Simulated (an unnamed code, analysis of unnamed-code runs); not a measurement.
## V_Na in Na2WO4 (Fd-3m), charge −1

Aim: the structure, spin and electronic states of V_Na in Na2WO4 (Fd-3m) with charge −1. The model is a cell of 56 host atoms with 1 Na taken out.

Calculated with the unnamed code; plane-wave PAW DFT, PBEsol; relaxation and single points of a defect supercell at fixed charge in a uniform background.

**1. The structure**

The cell holds 55 atoms: 15 Na, 8 W and 32 O. Cell: a = 9.109 Å, b = 9.109 Å, c = 9.109 Å, α = 90.0°, β = 90.0°, γ = 90.0°. It derives from Na2WO4 (space group Fd-3m). Nearest the centre at fractional (0.875, 0.375, 0.625): O54 at 2.39 Å, O28 at 2.39 Å, O46 at 2.39 Å, O27 at 2.39 Å, O42 at 2.39 Å, O38 at 2.39 Å, Na3 at 3.22 Å, Na14 at 3.22 Å. The cell carries charge −1.

Screening for the image-charge correction: ε∞ = 2.86, ε0 = 6.10, from a response run on this crystal (DFPT, PBEsol) at that run's own cell.

The cell's shortest repeat is 9.1 Å.

**2. Geometry, PBEsol**

Random displacements of about 0.05 Å break the site symmetry at the start, so that the relaxation can reach a distorted minimum if there is one. Forces are taken at the zone centre alone. The cell holds 1 electron more than the neutral one, with a uniform background that keeps it neutral on the whole.

The input, qm1.relax_smeared/input.yaml:

```yaml
crystal:
  lattice:
    - [9.10882359, 0.0, 0.0]
    - [0.0, 9.10882359, 0.0]
    - [0.0, 0.0, 9.10882359]
  atoms:
    - { symbol: Na, position: [0.125, 0.375, 0.375] }
    - { symbol: Na, position: [0.125, 0.875, 0.875] }
    - { symbol: Na, position: [0.625, 0.375, 0.875] }
    - { symbol: Na, position: [0.625, 0.875, 0.375] }
    - { symbol: Na, position: [0.375, 0.125, 0.375] }
    - { symbol: Na, position: [0.375, 0.625, 0.875] }
    - { symbol: Na, position: [0.875, 0.125, 0.875] }
    - { symbol: Na, position: [0.875, 0.625, 0.375] }
    - { symbol: Na, position: [0.375, 0.375, 0.125] }
    - { symbol: Na, position: [0.375, 0.875, 0.625] }
    - { symbol: Na, position: [0.875, 0.375, 0.625] }
    - { symbol: Na, position: [0.875, 0.875, 0.125] }
    - { symbol: Na, position: [0.125, 0.125, 0.125] }
    - { symbol: Na, position: [0.125, 0.625, 0.625] }
    - { symbol: Na, position: [0.625, 0.125, 0.625] }
    - { symbol: Na, position: [0.625, 0.625, 0.125] }
    - { symbol: W, position: [0.25, 0.25, 0.75] }
    - { symbol: W, position: [0.25, 0.75, 0.25] }
    - { symbol: W, position: [0.75, 0.25, 0.25] }
    - { symbol: W, position: [0.75, 0.75, 0.75] }
    - { symbol: W, position: [0.0, 0.0, 0.5] }
    - { symbol: W, position: [0.0, 0.5, 0.0] }
    - { symbol: W, position: [0.5, 0.0, 0.0] }
    - { symbol: W, position: [0.5, 0.5, 0.5] }
    - { symbol: O, position: [0.36327612, 0.13672388, 0.63672388] }
    - { symbol: O, position: [0.36327612, 0.63672388, 0.13672388] }
    - { symbol: O, position: [0.86327612, 0.13672388, 0.13672388] }
    - { symbol: O, position: [0.86327612, 0.63672388, 0.63672388] }
    - { symbol: O, position: [0.13672388, 0.36327612, 0.63672388] }
    - { symbol: O, position: [0.13672388, 0.86327612, 0.13672388] }
    - { symbol: O, position: [0.63672388, 0.36327612, 0.13672388] }
    - { symbol: O, position: [0.63672388, 0.86327612, 0.63672388] }
    - { symbol: O, position: [0.13672388, 0.13672388, 0.86327612] }
    - { symbol: O, position: [0.13672388, 0.63672388, 0.36327612] }
    - { symbol: O, position: [0.63672388, 0.13672388, 0.36327612] }
    - { symbol: O, position: [0.63672388, 0.63672388, 0.86327612] }
    - { symbol: O, position: [0.36327612, 0.36327612, 0.86327612] }
    - { symbol: O, position: [0.36327612, 0.86327612, 0.36327612] }
    - { symbol: O, position: [0.86327612, 0.36327612, 0.36327612] }
    - { symbol: O, position: [0.86327612, 0.86327612, 0.86327612] }
    - { symbol: O, position: [0.38672388, 0.11327612, 0.11327612] }
    - { symbol: O, position: [0.38672388, 0.61327612, 0.61327612] }
    - { symbol: O, position: [0.88672388, 0.11327612, 0.61327612] }
    - { symbol: O, position: [0.88672388, 0.61327612, 0.11327612] }
    - { symbol: O, position: [0.11327612, 0.38672388, 0.11327612] }
    - { symbol: O, position: [0.11327612, 0.88672388, 0.61327612] }
    - { symbol: O, position: [0.61327612, 0.38672388, 0.61327612] }
    - { symbol: O, position: [0.61327612, 0.88672388, 0.11327612] }
    - { symbol: O, position: [0.11327612, 0.11327612, 0.38672388] }
    - { symbol: O, position: [0.11327612, 0.61327612, 0.88672388] }
    - { symbol: O, position: [0.61327612, 0.11327612, 0.88672388] }
    - { symbol: O, position: [0.61327612, 0.61327612, 0.38672388] }
    - { symbol: O, position: [0.38672388, 0.38672388, 0.38672388] }
    - { symbol: O, position: [0.38672388, 0.88672388, 0.88672388] }
    - { symbol: O, position: [0.88672388, 0.38672388, 0.88672388] }
    - { symbol: O, position: [0.88672388, 0.88672388, 0.38672388] }
  supercell: [1, 1, 1]
  defects: [{ vacancy: 10 }]
total_charge: -1
basis:
  ecutwfc: 420
  xc_grid: 2
hamiltonian:
  xc: pbesol
  pseudopotentials: { kind: paw, paw: { folder: soft_1 }, xc_functional: pbe }
kpoints:
  mp_grid: { grid: [1, 1, 1] }
scf:
  occupations: { method: fermi_dirac, width: 0.01 }
  max_iter: 60
output:
  forces: true
  charged_corrections: { epsilon: 2.86, static_epsilon: 6.1 }
relax:
  f_tol: 0.01
  max_steps: 80
  random_displacement: { amplitude: 0.05, seed: 202 }
checkpoint:
  write: "../qm1.relax_smeared.run"
  compress: false
  write_wavefunctions: true
  write_every: 100000
```

The run is started by

```sh
> dft run input.yaml --threads 4 --pin off --max-ram 7536MiB --backend cpu --events-out ev --progress --plain --runs-dir out
```

Numbers of over 12 decimals in the logs are rounded to 6 here.

Log:

```text
[... repeated set-up lines and file paths are left out, and long positions are rounded to six places ...]
Engine: dft, aarch64-unknown-linux-gnu
Pseudopotentials: kind: paw
Pseudopotential: Na, paw, valence charge 9, recommended cutoff 420 eV (normal), soft_1/Na.paw
Pseudopotential: W, paw, valence charge 14, recommended cutoff 420 eV (normal), soft_1/W.paw
Pseudopotential: O, paw, valence charge 6, recommended cutoff 420 eV (normal), soft_1/O.paw
Functional definition: PBEsol
  exchange = pbesol_x
  correlation = pbesol_c
Crystal: 55 atoms, lattice volume = 755.765 Å³
Basis set: ecut = 420 eV, 14771 PW (Γ), exchange–correlation on 128×128×128 points (8 copies of the dense FFT grid, shifted against one another)
Bands: 275, of which v1, the nominal top of the filled ones, is band 220 counted from 1 (219 counted from 0)
Symmetry: 1 space group operations
k-points: 1
Non-local potential: Na, projectors of the file, l = 0: 3, l = 1: 2, l = 2: 1
Non-local potential: W, projectors of the file, l = 0: 3, l = 1: 2, l = 2: 2, l = 3: 1
Non-local potential: O, projectors of the file, l = 0: 2, l = 1: 2, l = 2: 1
PAW form: soft (Blöchl's): semilocal exchange-correlation on the pseudo side does not see the compensation charge
PAW frozen core: Na, regenerated for the run's functional, and the local potential with it (the file was generated under x = pbe(κ = 0.804, μ = 0.219515), c = pbe(β = 0.066725))
PAW frozen core: W, regenerated for the run's functional, and the local potential with it (the file was generated under x = pbe(κ = 0.804, μ = 0.219515), c = pbe(β = 0.066725))
PAW frozen core: O, regenerated for the run's functional, and the local potential with it (the file was generated under x = pbe(κ = 0.804, μ = 0.219515), c = pbe(β = 0.066725))
PAW one-centre angular grid: Na, 110 points (default); XC on 64 Gauss nodes
PAW one-centre angular grid: W, 590 points (default); XC on 64 Gauss nodes
PAW one-centre angular grid: O, 110 points (default); XC on 64 Gauss nodes
Initial density: superposition of atomic densities (chi_scale 0.1, normalization cell, long waves kept (reshape's long-wave potential 0.40 eV rms))
Initial wavefunctions: pseudopotential atomic-orbital guess
Functional: x = pbesol(κ = 0.804, μ = 0.123457), c = pbesol(β = 0.046)
SCF iter   1: F=—  HF=-122211.641865 eV  |F-HF|=—  |Δ(HF+E_count)|=         —  Δρ=1.00e-1  dr2=1.26e2  ethr=3.10e-3  ⟨swp⟩=6.0  Hψ=893  notcnv=0  defer=27
preconditioner: auto → Resta (q_TF=auto, 2.493 Å⁻¹)  ε∞=3.8  [insulator: Δε(μ)=3.656 eV  Ē_g=12.939 eV  σ=0.010 eV  W_gap=1.00  n_scr=202 (ndim 8)  ℏωp=21.6 eV  f_vac=0.009  D(μ)=0.00/eV (n_scr^D=0)  ε∞_Penn≈3.8]
SCF iter   2: F=—  HF=-122183.475080 eV  |F-HF|=—  |Δ(HF+E_count)|=    2.82e1  Δρ=4.42e-2  dr2=3.14e1  ethr=3.10e-3  ⟨swp⟩=3.0  Hψ=539  notcnv=0  defer=50
SCF iter   3: F=—  HF=-122174.991354 eV  |F-HF|=—  |Δ(HF+E_count)|=    8.48e0  Δρ=8.86e-3  dr2=8.87e-1  ethr=3.10e-3  ⟨swp⟩=4.0  Hψ=732  notcnv=0  defer=47
SCF iter   4: F=—  HF=-122174.756284 eV  |F-HF|=—  |Δ(HF+E_count)|=   2.35e-1  Δρ=3.43e-3  dr2=1.05e-1  ethr=2.02e-4  ⟨swp⟩=3.0  Hψ=386  notcnv=0  defer=47
SCF iter   5: F=—  HF=-122174.753005 eV  |F-HF|=—  |Δ(HF+E_count)|=   3.28e-3  Δρ=6.94e-4  dr2=4.40e-3  ethr=2.38e-5  ⟨swp⟩=3.0  Hψ=334  notcnv=0  defer=47
SCF iter   6: F=—  HF=-122174.754061 eV  |F-HF|=—  |Δ(HF+E_count)|=   1.06e-3  Δρ=2.52e-4  dr2=5.02e-4  ethr=1.00e-6  ⟨swp⟩=2.0  Hψ=445  notcnv=0  defer=47
SCF iter   7: F=—  HF=-122174.761402 eV  |F-HF|=—  |Δ(HF+E_count)|=   7.34e-3  Δρ=6.28e-5  dr2=4.40e-5  ethr=1.14e-7  ⟨swp⟩=2.0  Hψ=487  notcnv=0  defer=47
SCF iter   8: F=—  HF=-122174.761436 eV  |F-HF|=—  |Δ(HF+E_count)|=   3.45e-5  Δρ=2.64e-5  dr2=4.96e-6  ethr=9.99e-9  ⟨swp⟩=2.0  Hψ=440  notcnv=0  defer=47
SCF iter   9: F=-122174.761443 eV  HF=-122174.761442 eV  |F-HF|=5.99e-7  |Δ(HF+E_count)|=   6.18e-6  Δρ=6.89e-6  dr2=6.38e-7  ethr=5.68e-10  ⟨swp⟩=4.0  Hψ=791  notcnv=0
SCF 1 converged in 9 iterations: F = -122174.761443 eV  dr2 = 6.38e-7
  greatest PAW one-centre occupation: 1.000 electrons in one spin orbital (limit 2), on the W atom at site 17 (counted from 0), in its partial waves of l = 0
relax step   1: F+E_penalty+E_count = -122174.76144285 eV  Δ(F+E_penalty+E_count) = +0.000e0 eV  max|allowed force component| = 5.523e0 eV/Å  Δτ_max = 0.0000 Å  (9 SCF iters, dr2 threshold 2.50e-6 eV, accepted)
[... the SCF cycles and remarks between the steps are left out from here to the last step ...]
relax step   2: F+E_penalty+E_count = -122176.29170850 eV  Δ(F+E_penalty+E_count) = -1.530e0 eV  max|allowed force component| = 7.244e-1 eV/Å  Δτ_max = 0.1805 Å  (7 SCF iters, dr2 threshold 1.00e-4 eV, accepted)
relax step   3: F+E_penalty+E_count = -122176.42391469 eV  Δ(F+E_penalty+E_count) = -1.322e-1 eV  max|allowed force component| = 3.460e-2 eV/Å  Δτ_max = 0.1023 Å  (6 SCF iters, dr2 threshold 3.28e-5 eV, accepted)
relax step   4: F+E_penalty+E_count = -122176.42392146 eV  Δ(F+E_penalty+E_count) = -6.765e-6 eV  max|allowed force component| = 3.532e-2 eV/Å  Δτ_max = 0.0000 Å  (5 SCF iters, accepted)
SCF iter   1: F=—  HF=-122176.419911 eV  |F-HF|=—  |Δ(HF+E_count)|=         —  Δρ=6.26e-4  dr2=1.95e-3  ethr=8.08e-6  ⟨swp⟩=5.0  Hψ=535  notcnv=0  defer=46
SCF iter   2: F=—  HF=-122176.419531 eV  |F-HF|=—  |Δ(HF+E_count)|=   3.81e-4  Δρ=3.58e-4  dr2=5.29e-4  ethr=4.44e-7  ⟨swp⟩=1.0  Hψ=317  notcnv=0  defer=46
SCF iter   3: F=—  HF=-122176.419404 eV  |F-HF|=—  |Δ(HF+E_count)|=   1.27e-4  Δρ=1.75e-4  dr2=1.99e-4  ethr=1.20e-7  ⟨swp⟩=2.0  Hψ=363  notcnv=0  defer=46
SCF iter   4: F=—  HF=-122176.419347 eV  |F-HF|=—  |Δ(HF+E_count)|=   5.66e-5  Δρ=2.34e-5  dr2=2.73e-6  ethr=4.53e-8  ⟨swp⟩=2.0  Hψ=384  notcnv=0  defer=46
SCF iter   5: F=—  HF=-122176.424416 eV  |F-HF|=—  |Δ(HF+E_count)|=   5.07e-3  Δρ=2.87e-5  dr2=5.18e-6  ethr=6.21e-10  ⟨swp⟩=4.0  Hψ=667  notcnv=0  defer=46
SCF iter   6: F=—  HF=-122176.424416 eV  |F-HF|=—  |Δ(HF+E_count)|=   3.35e-8  Δρ=1.05e-5  dr2=7.66e-7  ethr=6.21e-10  ⟨swp⟩=2.0  Hψ=376  notcnv=0  defer=46
SCF iter   7: F=—  HF=-122176.424417 eV  |F-HF|=—  |Δ(HF+E_count)|=   5.22e-7  Δρ=7.37e-6  dr2=4.27e-7  ethr=1.74e-10  ⟨swp⟩=2.0  Hψ=429  notcnv=0  defer=46
SCF iter   8: F=-122176.424417 eV  HF=-122176.424417 eV  |F-HF|=3.36e-8  |Δ(HF+E_count)|=   4.36e-8  Δρ=2.13e-6  dr2=4.59e-8  ethr=2.27e-11  ⟨swp⟩=2.0  Hψ=832  notcnv=0
SCF 5 converged in 8 iterations: F = -122176.424417 eV  dr2 = 4.59e-8
relax step   5: F+E_penalty+E_count = -122176.42441654 eV  Δ(F+E_penalty+E_count) = -4.951e-4 eV  max|allowed force component| = 2.336e-3 eV/Å  Δτ_max = 0.0091 Å  (8 SCF iters, accepted)
NSCF: frozen V_eff on 1 k-points
the band table was solved once a step of the walk had ended and its energy, with any forces and stress, was formed, with the checks that follow a solve (1060 applications of the Hamiltonian). They found nothing against the state; [...]
SCF converged after 8 iterations
Free energy (F): -122176.424417 eV
Harris-Foulkes:  -122176.424417 eV  (|F-HF|=3.36e-8)
Internal energy: -122176.424417 eV  (E = F + TS)
E sigma→0 (E₀):  -122176.424417 eV
Fermi energy:    6.574776 eV
--- Per-component energies (eV) ---
  E_band       = -5762.220237
  E_kinetic    = 10423.614567
  E_local      = -41951.091757  (includes V_loc(G=0)·N_el)
  E_nonlocal   = 5696.925354
  E_hartree    = 14833.604898
  E_xc         = -4925.084507
  E_vxc        = -5440.799611  (∫ρ·V_xc dr)
  E_paw        = -76880.297190  (= ΣΔE_a)
  E_vpaw       = -4158.107996  (= ΣTr[D̂ρ^β])
  E_aug_tail   = 0.027029  (compensation charges beyond the density's cutoff)
  E_ewald      = -29377.847293
  E_core_change = 3.724483  (= ΣΔE_core)
  E_smearing   = -0.000000  (= −TS)
  E_closure    = 0.000000  (closes the sum)
  E_deformation_potential = -13.831242  (in the stress; not in F)
  Σ components = -122176.424417   (vs F -122176.424417, Δ=0.00e0)
--- Forces (eV/Å), atoms counted from 1 ---
  atom   1  Na     0.00011048    -0.00057298    -0.00034470
  atom   2  Na     0.00143364     0.00052960     0.00077163
  atom   3  Na     0.00046373     0.00024354    -0.00075184
  [... 3 atoms left out ...]
  atom   7  Na     0.00071316     0.00066639    -0.00056299
  [... 5 atoms left out ...]
  atom  13  Na     0.00022300    -0.00104423     0.00067981
  atom  14  Na    -0.00027161     0.00039786    -0.00007907
  [... 12 atoms left out ...]
  atom  27  O     -0.00112167    -0.00109184     0.00020864
  atom  28  O     -0.00076001    -0.00075922     0.00007418
  [... 9 atoms left out ...]
  atom  38  O     -0.00089200     0.00001034     0.00036169
  [... 3 atoms left out ...]
  atom  42  O     -0.00059669     0.00098173     0.00007319
  [... 3 atoms left out ...]
  atom  46  O      0.00110513     0.00077881    -0.00072532
  [... 7 atoms left out ...]
  atom  54  O      0.00030146     0.00055563    -0.00141450
  [... 1 atom left out ...]
  max |Σ_I F_I| component: 6.72e-5 eV/Å
--- Charged-cell corrections in eV (Makov–Payne, q = -1.000 e, ε = 6.100) ---
  F (periodic)     = -122176.424417  (uncorrected; the corrections below are reported, never added to it)
  E_corr1          = +0.367650  (monopole, q²α_M/2εL)
  F Makov-Payne    = -122176.056767  (F + E_corr1; no measured alignment; for a localised charge, not one spread in a band: unchecked)
  no potential alignment in this run, which stands beside a crystal: run the host's input off dft write-host-input, and read the two finished runs by dft place-levels (neither reads a slab, a wire or a sheet, whose cell leaves a vacuum)
--- Band table (eV) ---
  k-point 0: bands = ["-68.8766", "-68.8765", "-68.7470", "-68.7465", [... 267 left out ...] "14.1093", "14.1170", "14.1724", "14.1725"]
--- Relaxed structure (5 steps of the walk, 5 accepted, 0 SCFs on fresh bases) ---
  F+E_penalty+E_count = -122176.42441654 eV   max|allowed force component| = 2.336e-3 eV/Å
  atoms:
    - { symbol: Na, position: [0.114942, 0.369156, 0.384585] }
    - { symbol: Na, position: [0.123801, 0.874721, 0.872583] }
    - { symbol: Na, position: [0.635747, 0.380273, 0.863721] }
    [... 3 atoms left out ...]
    - { symbol: Na, position: [0.880917, 0.135101, 0.863752] }
    [... 5 atoms left out ...]
    - { symbol: Na, position: [0.114927, 0.614366, 0.629669] }
    - { symbol: Na, position: [0.635817, 0.135130, 0.618543] }
    [... 12 atoms left out ...]
    - { symbol: O, position: [0.861802, 0.650887, 0.637659] }
    - { symbol: O, position: [0.151531, 0.361209, 0.637727] }
    [... 9 atoms left out ...]
    - { symbol: O, position: [0.861812, 0.361130, 0.347976] }
    [... 3 atoms left out ...]
    - { symbol: O, position: [0.888975, 0.098572, 0.610582] }
    [... 3 atoms left out ...]
    - { symbol: O, position: [0.599169, 0.388271, 0.610549] }
    [... 7 atoms left out ...]
    - { symbol: O, position: [0.888897, 0.388258, 0.900322] }
    [... 1 atom left out ...]
```

Wall time 25 s (4 threads of Arm Neoverse V1, shared host); peak memory 0.97 GiB.

Step by step:

```csv
step,energy less that of the first step (eV),largest force component (eV/Å)
1,0.0000,5.5234
2,-1.5303,0.7244
3,-1.6625,0.0346
4,-1.6625,0.0353
5,-1.6630,0.0023
```

The atoms that moved most (Å, from the sites as typed, ahead of the random displacement, the mean shift of all atoms taken out):

```csv
atom,dx,dy,dz,length
Na14,0.095,0.095,-0.051,0.144
Na1,-0.095,-0.051,0.095,0.144
Na8,-0.051,-0.095,0.095,0.143
Na3,0.095,0.051,-0.095,0.143
Na13,-0.095,-0.094,0.051,0.143
Na7,0.051,0.095,-0.094,0.143
O54,0.017,0.017,0.132,0.134
O46,-0.132,0.017,-0.017,0.134
```

The largest force component ends at 0.0023 eV/Å, within the tolerance of 0.01 eV/Å. The energy fell by 1.66 eV, counted from the randomly displaced start.

The atoms nearest to the centre after the run:

```
atom  distance (Å)
 O54         2.514
 O27         2.519
 O46         2.519
 O42         2.525
 O28         2.525
 O38         2.529
 Na3         3.079
 Na7         3.083
Na14         3.086
Na13         3.087
 Na8         3.091
 Na1         3.094
```

(Continued in part 2 of 2.)

[Logs are printed without paths, hosts, clocks, repeated set-up lines and the standing remarks that a program may print on its own settings, such as how far it seeks lower states.]

[Hosts, paths, dates, database ids (printed as entryN), source tags and the programs' standing remarks are cut or masked in the printed files.]

[A defect's name tells the site on which it was built; relaxed atoms can leave that site.]

[For some hosts the program warned that the k-mesh of the response run may be too coarse for force constants and the static dielectric constant; such warnings are not shown here.]
